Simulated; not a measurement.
# Simulated XPS, UPS and emission spectra of YNb6Sn6

Aim: the valence spectrum of YNb6Sn6 from He I to hard X-rays, and which orbitals make each feature. Spin–orbit coupling is left out of the bands throughout.

Main program and level: unnamed code; DFT, PBEsol, plane-wave PAW, default files, scalar-relativistic, in the first sound run; inputs show where later runs differ.

## (1) Set-up

The structure is hexagonal, space group P6/mmm (No. 191). Conventional cell: a = 5.750 Å, b = 5.750 Å, c = 9.500 Å, α = 90.00°, β = 90.00°, γ = 120.00°. Nearest to Sn lie 6 Nb at 2.89 Å and 3 Sn at 3.32 Å and 3 Y at 3.32 Å. Nearest to Sn lie 6 Nb at 2.90 Å. Nearest to Sn lie 6 Nb at 2.97 Å and 1 Y at 3.13 Å and 1 Sn at 3.24 Å. Nearest to Nb lie 4 Nb at 2.87 Å and 6 Sn at 2.89 to 2.97 Å. Nearest to Y lie 8 Sn at 3.13 to 3.32 Å. Farther neighbours are not listed.

## (2) The base run

The base run gives the projected DOS, from which the spectra are built. The DOS is taken on a denser mesh than the density.

input.yaml reads:

```yaml
crystal:
  lattice:
    - [5.7498, 0.0, 0.0]
    - [-2.8749, 4.9794728667, 0.0]
    - [0.0, 0.0, 9.5003]
  atoms:
    - { symbol: Sn, position: [0.3333333333, 0.6666666667, 0.5] }
    - { symbol: Sn, position: [0.6666666667, 0.3333333333, 0.5] }
    - { symbol: Sn, position: [0.3333333333, 0.6666666667, 0.0] }
    - { symbol: Sn, position: [0.6666666667, 0.3333333333, 0.0] }
    - { symbol: Sn, position: [0.0, 0.0, 0.82954] }
    - { symbol: Sn, position: [0.0, 0.0, 0.17046] }
    - { symbol: Nb, position: [0.5, 0.0, 0.74926] }
    - { symbol: Nb, position: [0.5, 0.5, 0.74926] }
    - { symbol: Nb, position: [0.0, 0.5, 0.74926] }
    - { symbol: Nb, position: [0.0, 0.5, 0.25074] }
    - { symbol: Nb, position: [0.5, 0.5, 0.25074] }
    - { symbol: Nb, position: [0.5, 0.0, 0.25074] }
    - { symbol: "Y", position: [0.0, 0.0, 0.5] }
kpoints:
  mp_grid: { grid: [6, 6, 4] }
  band_path:
    path:
      - [[0.0, 0.0, 0.0], [0.5, 0.0, 0.0], [0.333333, 0.333333, 0.0], [0.0, 0.0, 0.0], [0.0, 0.0, 0.5], [0.5, 0.0, 0.5], [0.333333, 0.333333, 0.5], [0.0, 0.0, 0.5]]
      - [[0.5, 0.0, 0.5], [0.5, 0.0, 0.0]]
      - [[0.333333, 0.333333, 0.5], [0.333333, 0.333333, 0.0]]
    npoints: 6
scf:
  occupations: { method: fermi_dirac, width: 0.05 }
  n_extra_bands: 30
hamiltonian:
  xc: pbesol
  pseudopotentials: { kind: paw }
output:
  forces: true
  stress: true
  dos:
    projected: true
    de: 0.05
    e_range: [-36, 12]
    nscf_kmesh: { grid: [12, 12, 6] }
  fatbands: true
```

Command:

```console
$ dft run input.yaml --threads 4 --pin off --max-ram 8192MiB --backend cpu --events-out ev --progress --plain --runs-dir out
```

Numbers of over 12 decimals in the logs are rounded to 6 here.

Output:

```text
scf.n_extra_bands = 30 over 87 filled bands (N_el = 173.0): the run solves 117 bands
Engine: dft, x86_64-unknown-linux-gnu
Pseudopotentials: kind: paw
Pseudopotential: Sn, paw, valence charge 14, recommended cutoff 420 eV (normal), Sn.paw
Pseudopotential: Nb, paw, valence charge 13, recommended cutoff 420 eV (normal), Nb.paw
Pseudopotential: Y, paw, valence charge 11, recommended cutoff 420 eV (normal), Y.paw
Functional definition: PBEsol
  exchange = pbesol_x
  correlation = pbesol_c
Crystal: 13 atoms, lattice volume = 272.003 Å³
Basis set: ecut = 420 eV, 5299 PW (Γ), exchange–correlation on 80×80×128 points (8 copies of the dense FFT grid, shifted against one another)
Bands: 117, of which v1, the nominal top of the filled ones, is band 87 counted from 1 (86 counted from 0)
Symmetry: 24 space group operations
Space group: P6/mmm (ITA 191), of the structure as read, at distance tolerance 6.5e-5 Å
k-points: 21 of 144
Non-local potential: Sn, projectors of the file, l = 0: 2, l = 1: 2, l = 2: 2, l = 3: 2
Non-local potential: Nb, projectors of the file, l = 0: 3, l = 1: 2, l = 2: 2, l = 3: 1
Non-local potential: Y, projectors of the file, l = 0: 3, l = 1: 2, l = 2: 2, l = 3: 1
PAW form: soft (Blöchl's): semilocal exchange-correlation on the pseudo side does not see the compensation charge
PAW frozen core: Sn, regenerated for the run's functional, and the local potential with it (the file was generated under x = pbe(κ = 0.804, μ = 0.219515), c = pbe(β = 0.066725))
PAW frozen core: Nb, regenerated for the run's functional, and the local potential with it (the file was generated under x = pbe(κ = 0.804, μ = 0.219515), c = pbe(β = 0.066725))
PAW frozen core: Y, regenerated for the run's functional, and the local potential with it (the file was generated under x = pbe(κ = 0.804, μ = 0.219515), c = pbe(β = 0.066725))
PAW one-centre angular grid: Sn, 590 points (default); XC on 64 Gauss nodes
PAW one-centre angular grid: Nb, 590 points (default); XC on 64 Gauss nodes
PAW one-centre angular grid: Y, 590 points (default); XC on 64 Gauss nodes
Initial density: superposition of atomic densities (neutral atoms: chi_scale 0, normalization atom), corrected by the library's trained network
Initial wavefunctions: pseudopotential atomic-orbital guess
Functional: x = pbesol(κ = 0.804, μ = 0.123457), c = pbesol(β = 0.046)
SCF iter   1: F=—  HF=-66471.285872 eV  |F-HF|=—  |Δ(HF+E_count)|=         —  Δρ=4.31e-3  dr2=4.15e-2  ethr=1.77e-3  ⟨swp⟩=5.5  Hψ=9366  notcnv=0  defer=90
preconditioner: auto → Kerker (q_TF=auto, 2.530 Å⁻¹)  [metal: Δε(μ)=0.083 eV  Ē_g=15.889 eV  σ=0.050 eV  W_gap=0.39  n_scr=72 (ndim 8)  ℏωp=25.0 eV  f_vac=0.000  D(μ)=2.22/eV (n_scr^D=2)]
SCF iter   2: F=—  HF=-66471.277721 eV  |F-HF|=—  |Δ(HF+E_count)|=   8.15e-3  Δρ=2.31e-3  dr2=1.45e-2  ethr=2.40e-5  ⟨swp⟩=2.9  Hψ=4281  notcnv=0  defer=198
SCF iter   3: F=—  HF=-66471.274257 eV  |F-HF|=—  |Δ(HF+E_count)|=   3.46e-3  Δρ=4.50e-4  dr2=1.45e-3  ethr=8.38e-6  ⟨swp⟩=2.7  Hψ=3503  notcnv=0  defer=198
SCF iter   4: F=—  HF=-66471.274023 eV  |F-HF|=—  |Δ(HF+E_count)|=   2.33e-4  Δρ=1.16e-4  dr2=1.76e-4  ethr=8.35e-7  ⟨swp⟩=2.0  Hψ=2608  notcnv=0  defer=198
SCF iter   5: F=—  HF=-66471.274003 eV  |F-HF|=—  |Δ(HF+E_count)|=   2.03e-5  Δρ=3.28e-5  dr2=1.71e-5  ethr=1.02e-7  ⟨swp⟩=2.0  Hψ=2500  notcnv=0  defer=198
SCF iter   6: F=—  HF=-66471.274278 eV  |F-HF|=—  |Δ(HF+E_count)|=   2.75e-4  Δρ=9.83e-6  dr2=9.02e-7  ethr=9.90e-9  ⟨swp⟩=2.0  Hψ=2573  notcnv=0  defer=198
SCF iter   7: F=-66471.274278 eV  HF=-66471.274278 eV  |F-HF|=9.98e-8  |Δ(HF+E_count)|=   1.37e-7  Δρ=3.84e-6  dr2=9.75e-8  ethr=5.78e-11  ⟨swp⟩=9.0  Hψ=12205  notcnv=0
SCF 1 converged in 7 iterations: F = -66471.274278 eV  dr2 = 9.75e-8
  greatest PAW one-centre occupation: 0.998 electrons in one spin orbital (limit 2), on the Nb atom at site 10 (counted from 0), in its partial waves of l = 0
NSCF: frozen V_eff on 57 k-points
NSCF: frozen V_eff on 76 k-points
SCF converged after 7 iterations
Free energy (F): -66471.274278 eV
Harris-Foulkes:  -66471.274278 eV  (|F-HF|=9.98e-8)
Internal energy: -66471.253773 eV  (E = F + TS)
E sigma→0 (E₀):  -66471.264025 eV
Entropy (-TS):   -0.020505 eV (-1.577 meV/atom)
Fermi energy:    14.804343 eV
--- Per-component energies (eV) ---
  E_band       = -859.081143
  E_kinetic    = 3809.114273
  E_local      = -9634.995444  (includes V_loc(G=0)·N_el)
  E_nonlocal   = 601.505501
  E_hartree    = 4641.797908
  E_xc         = -3496.777466
  E_vxc        = -2059.964080  (∫ρ·V_xc dr)
  E_paw        = -45285.168029  (= ΣΔE_a)
  E_vpaw       = -2858.335864  (= ΣTr[D̂ρ^β])
  E_aug_tail   = 0.000028  (compensation charges beyond the density's cutoff)
  E_ewald      = -17109.720607
  E_core_change = 2.990065  (= ΣΔE_core)
  E_smearing   = -0.020505  (= −TS)
  E_closure    = 0.000000  (closes the sum)
  Σ components = -66471.274278   (vs F -66471.274278, Δ=0.00e0)
--- Forces (eV/Å), atoms counted from 1 ---
  atom   1  Sn     0.00000000     0.00000000    -0.00000000
  atom   2  Sn    -0.00000000    -0.00000000     0.00000000
  atom   3  Sn     0.00000000    -0.00000000    -0.00000000
  atom   4  Sn    -0.00000000     0.00000000     0.00000000
  atom   5  Sn     0.00000000    -0.00000000    -0.02523916
  atom   6  Sn     0.00000000     0.00000000     0.02523916
  atom   7  Nb    -0.00000000     0.00000000     0.02358798
  atom   8  Nb    -0.00000000     0.00000000     0.02358798
  atom   9  Nb     0.00000000     0.00000000     0.02358798
  atom  10  Nb     0.00000000     0.00000000    -0.02358798
  atom  11  Nb     0.00000000     0.00000000    -0.02358798
  atom  12  Nb     0.00000000     0.00000000    -0.02358798
  atom  13  Y      0.00000000     0.00000000     0.00000000
  max |Σ_I F_I| component: 1.39e-17 eV/Å
--- Stress (GPa, compression-positive) ---
       -1.095087       0.000000       0.000000
       -0.000000      -1.095087       0.000000
        0.000000       0.000000      -0.328213
  P = ⅓ Tr σ = -0.8395 GPa (-8.395 kbar)
--- Band table (eV; the first three rows and the last of 21) ---
  k-point 0: bands = [... 83 lower, 13.5255, 14.2285, 14.2285, 14.4607, 15.5266, 15.5266, 16.7346, 16.8735, ... 26 higher]
  k-point 1: bands = [... 83 lower, 13.7742, 13.7742, 14.1888, 14.1888, 15.9774, 15.9774, 16.3575, 16.7603, ... 26 higher]
  k-point 2: bands = [... 83 lower, 14.0222, 14.0222, 14.0711, 14.0711, 15.9197, 16.6036, 16.6036, 16.8166, ... 26 higher]
  k-point 20: bands = [... 83 lower, 14.1285, 14.2149, 14.2149, 15.3903, 15.6098, 15.6098, 15.6510, 15.6510, ... 26 higher]
```

Run time: 49 s. Hardware: 4 threads of Intel Xeon at 2.60GHz (Ice Lake), shared host; peak memory 1.7 GiB; 3.1 min of CPU time.

Reading the cycles: dr2 is the Hartree energy of the density residual (eV), the measure of convergence; HF is the Harris–Foulkes estimate of the energy, which meets the free energy F at convergence.

Numbers from this step:

```yaml
free_energy: -66471.2743 eV
energy_at_zero_smearing: -66471.2640 eV
smearing_term_ts: 0.02051 eV
fermi_energy: 14.80 eV
symmetry_operations: 24
pressure: -0.8395 GPa
zero_of_energy: Fermi level
share_of_occupied_states_in_no_projected_shell: 0.0033 of the occupied states in the window
dos_at_the_fermi_level: 2.146 states/eV/cell
```

The electronic bands at the labelled points (eV, zero at the Fermi level; # counts the bands kept):

```
    point    #25    #26    #27    #28    #29    #30   #31   #32
        Γ  -1.26  -1.26  -0.56  -0.56  -0.33   0.74  0.74  1.95
  halfway  -1.18  -1.03  -0.78  -0.73  -0.47   0.76  0.91  1.09
        M  -0.53  -0.43  -0.38  -0.27   0.05   0.17  0.23  0.58
  halfway  -0.50  -0.49  -0.38  -0.04   0.07   0.13  0.39  0.56
        K  -0.52  -0.52  -0.20  -0.20  -0.06  -0.06  0.59  0.68
  halfway  -1.05  -0.92  -0.74  -0.50  -0.41   0.73  0.81  1.10
        Γ  -1.26  -1.26  -0.56  -0.56  -0.33   0.74  0.74  1.95
  halfway  -1.05  -1.01  -1.01  -0.60  -0.60   1.19  1.19  1.57
        A  -1.28  -0.76  -0.76  -0.71  -0.71   1.13  1.82  1.82
  halfway  -1.07  -0.83  -0.73  -0.58  -0.32   1.03  1.08  1.13
        L  -0.55  -0.51  -0.46  -0.02   0.17   0.28  0.41  0.57
  halfway  -0.89  -0.53  -0.41  -0.27   0.46   0.47  0.48  0.73
        H  -0.66  -0.66  -0.57  -0.57   0.60   0.82  0.82  0.86
  halfway  -0.81  -0.77  -0.76  -0.50  -0.12   0.75  0.81  1.26
        A  -1.28  -0.76  -0.76  -0.71  -0.71   1.13  1.82  1.82
jump to L  -0.55  -0.51  -0.46  -0.02   0.17   0.28  0.41  0.57
  halfway  -0.60  -0.44  -0.42   0.08   0.09   0.17  0.20  0.45
        M  -0.53  -0.43  -0.38  -0.27   0.05   0.17  0.23  0.58
jump to H  -0.66  -0.66  -0.57  -0.57   0.60   0.82  0.82  0.86
  halfway  -0.58  -0.58  -0.47  -0.47   0.36   0.36  0.48  0.74
        K  -0.52  -0.52  -0.20  -0.20  -0.06  -0.06  0.59  0.68
```

Of the projections kept (Sn s, Sn p, Nb s, Nb d, Y s, Y d, not projected), the largest for each band there; the rest of the weight can lie on other orbitals:

```
point        #25        #26        #27        #28        #29        #30        #31        #32
    Γ  Sn p 0.73  Sn p 0.73  Sn p 0.47  Sn p 0.47  Sn p 0.92  Nb d 0.86  Nb d 0.86  Nb d 0.99
    M  Nb d 0.57  Nb d 0.80  Nb d 0.47  Nb d 0.94  Nb d 0.96  Nb d 0.97  Nb d 0.59  Nb d 0.98
    K  Nb d 0.93  Nb d 0.93  Nb d 0.55  Nb d 0.55  Nb d 0.77  Nb d 0.77  Nb d 0.76  Nb d 0.84
    Γ  Sn p 0.73  Sn p 0.73  Sn p 0.47  Sn p 0.47  Sn p 0.92  Nb d 0.86  Nb d 0.86  Nb d 0.99
    A  Sn p 0.52   Y d 0.38   Y d 0.38  Sn p 0.91  Sn p 0.91  Sn p 0.32  Nb d 0.76  Nb d 0.76
    L  Nb d 0.74  Nb d 0.78  Nb d 0.79  Nb d 0.96  Nb d 0.96  Nb d 0.96  Nb d 0.62  Nb d 0.48
```

The DOS has structure finer than the step of the table below, so its rows give means over 1 eV, whole bins alone (the curve runs from -32.9 to 5.12 eV). Peaks (eV: height): total -30.9: 73.9, -22.4: 40, -20.9: 265, -20.7: 180; Nb 4d -1.6: 13.9, -1.1: 9.84, -0.8: 9.43, 2.0: 13.0; Sn 5p -4.0: 4.60, -3.3: 4.83, -2.0: 4.41, -0.8: 4.72; Sn 5s -8.3: 2.29, -7.3: 3.31, -7.1: 4.79, -6.9: 5.49; Nb 5s -4.5: 1.08, -3.5: 0.865, -2.8: 0.717, 3.9: 0.787.

* holds the states left over by the projection beside any projected weight of its own, shared among the starred shells. The DOS by E, zero at the Fermi level; means over each step; 7 of 12 lines; values in states/eV/cell:

```
E (eV)  total   Nb 4d    Sn 5p    Sn 5s   Nb 5s     Y 4d   Nb 5p*
   -32      0       0        0        0       0        0        0
   -31   28.7   0.142    0.306   0.0483  0.0829   0.0144        0
   -30   7.31  0.0255  0.00996   6.8e-4  0.0129   4.2e-4        0
   -29      0       0        0        0       0        0        0
   -28      0       0        0        0       0        0        0
   -27      0       0        0        0       0        0        0
   -26      0       0        0        0       0        0        0
   -25      0       0        0        0       0        0        0
   -24      0       0        0        0       0        0        0
   -23      0       0        0        0       0        0        0
   -22   6.00  0.0174   0.0657  0.00926  0.0131   1.5e-4  0.00134
   -21   60.0   0.106   0.0238  0.00484  0.0303   0.0126   0.0252
   -20      0       0        0        0       0        0        0
   -19      0       0        0        0       0        0        0
   -18      0       0        0        0       0        0        0
   -17      0       0        0        0       0        0        0
   -16      0       0        0        0       0        0        0
   -15      0       0        0        0       0        0        0
   -14      0       0        0        0       0        0        0
   -13      0       0        0        0       0        0        0
   -12      0       0        0        0       0        0        0
   -11      0       0        0        0       0        0        0
   -10  0.523  0.0120   0.0304    0.246   0.216   1.7e-4  0.00344
    -9   2.25   0.122    0.237     1.20   0.548   0.0260   0.0301
    -8   3.25   0.408    0.443     1.85   0.357   0.0841   0.0515
    -7   5.59    1.21    0.409     3.31   0.373    0.154   0.0670
    -6  0.389  0.0788   0.0259    0.252  0.0184  0.00699  0.00508
    -5  0.668   0.211    0.234   0.0354   0.155   0.0133   0.0107
    -4   7.27    2.52     3.34    0.191   0.773    0.187    0.103
    -3   7.73    3.60     3.05    0.260   0.471    0.147    0.129
    -2   12.4    7.63     3.60    0.223   0.296    0.405    0.187
    -1   13.6    8.27     3.52    0.252   0.187    0.955    0.307
     0   5.95    4.35    0.898    0.104  0.0500    0.354    0.145
     1   8.58    6.30     1.02    0.200   0.157    0.586    0.228
     2   13.9    10.3     1.33    0.466   0.146     1.20    0.333
     3   10.2    5.33     1.68     1.13   0.298     1.31    0.316
     4   10.3    3.13     2.62    0.955   0.566     2.25    0.532
```

Sums over each group's atoms; a table of it gives point samples, which can step over narrow peaks. DOS of the group against E, zero at the Fermi level; 7 of 15 lines; values in states/eV:

```
E (eV)  Nb7: Nb 4d  Sn5: Sn 5p  Sn1: Sn 5p  Sn3: Sn 5p  Nb7: Nb 5s  Sn3: Sn 5s  Sn5: Sn 5s
 -25.0           0           0           0           0           0           0           0
 -22.5      0.0340     0.00633       0.130      2.0e-4      0.0252      1.6e-4      8.8e-5
 -20.0           0           0           0           0           0           0           0
 -17.5           0           0           0           0           0           0           0
 -15.0           0           0           0           0           0           0           0
 -12.5           0           0           0           0           0           0           0
 -10.0     0.00828     0.00858     0.00123     0.00369       0.188      0.0962      0.0497
  -7.5       0.953       0.128       0.222       0.260       0.463       0.753        1.03
  -5.0      0.0305     0.00120     0.00903     0.00556      0.0116      2.0e-4     0.00378
  -2.5        4.56        1.25       0.832       0.673       0.315       0.124      0.0615
   0.0        1.82       0.277      0.0490      0.0493     0.00989      0.0288      0.0270
   2.5        8.92       0.345       0.360       0.499       0.145       0.119       0.343
```

Simulated valence spectra by photon energy, shown to 13 eV, since a deeper line would dwarf them at some energies; the 100 % can be that line's tail at the edge; this run's widths, added to any smearing of the DOS itself: Gaussian 0.35 eV, Lorentzian 0.05 eV. Table of intensity by binding energy, zero at the Fermi level; values in % of the maximum within 13 eV:

```
binding energy (eV)  21.2 eV  150 eV  250 eV  1486.7 eV  8047.8 eV
               -1.0    0.391   0.407   0.410      0.458      0.220
               -0.5    0.858   0.879   0.877      0.919      0.411
                0.0     15.3    15.4    15.3       14.8       5.54
                0.5     67.5    67.7    66.6       65.1       25.8
                1.0     80.3    81.0    79.5       82.5       39.3
                1.5     97.7    97.8    97.7       97.7       40.1
                2.0     68.3    68.9    67.8       73.8       38.9
                2.5     46.4    47.9    46.5       52.5       31.4
                3.0     29.1    30.9    29.3       35.7       25.4
                3.5     39.4    41.2    39.0       48.8       35.0
                4.0     31.5    34.0    31.0       43.2       36.8
                4.5     11.4    14.2    11.9       18.0       18.6
                5.0     1.36    1.71    1.52       2.01       1.84
                5.5    0.395   0.967   0.692       1.17       1.88
                6.0    0.910    3.06    1.98       3.43       6.51
                6.5     4.12    13.7    8.79       14.8       28.5
                7.0     14.4    47.2    30.2       50.4       97.7
                7.5     10.2    33.2    21.0       36.2       70.2
                8.0     3.88    16.9    10.0       19.3       39.9
                8.5     3.37    19.0    10.7       21.5       46.5
                9.0     1.73    13.2    7.12       14.9       33.3
                9.5    0.659    7.01    3.66       7.92       17.9
               10.0    0.203    2.71    1.43       3.11       6.89
               10.5   0.0521   0.211   0.192      0.428      0.489
               11.0   0.0399   0.127   0.153      0.356      0.286
               11.5        -  0.0984   0.144      0.348      0.226
               12.0        -  0.0834   0.143      0.358      0.198
               12.5        -  0.0744   0.148      0.380      0.185
```

(Continued in part 2 of 3.)

[Logs are printed without paths, hosts, clocks, repeated set-up lines and the standing remarks that a program may print on its own settings, such as how far it seeks lower states.]

[Hosts, paths, dates, database ids (printed as entryN), source tags and the programs' standing remarks are cut or masked in the printed files.]

[Maps of the electrostatic potential energy from the program leave out the sawtooth potential of an applied field or a dipole correction, so their vacuum need not be flat; work functions include it.]

[Peak lists hold at most the 14 tallest peaks of each spectrum; further lines can be left out.]
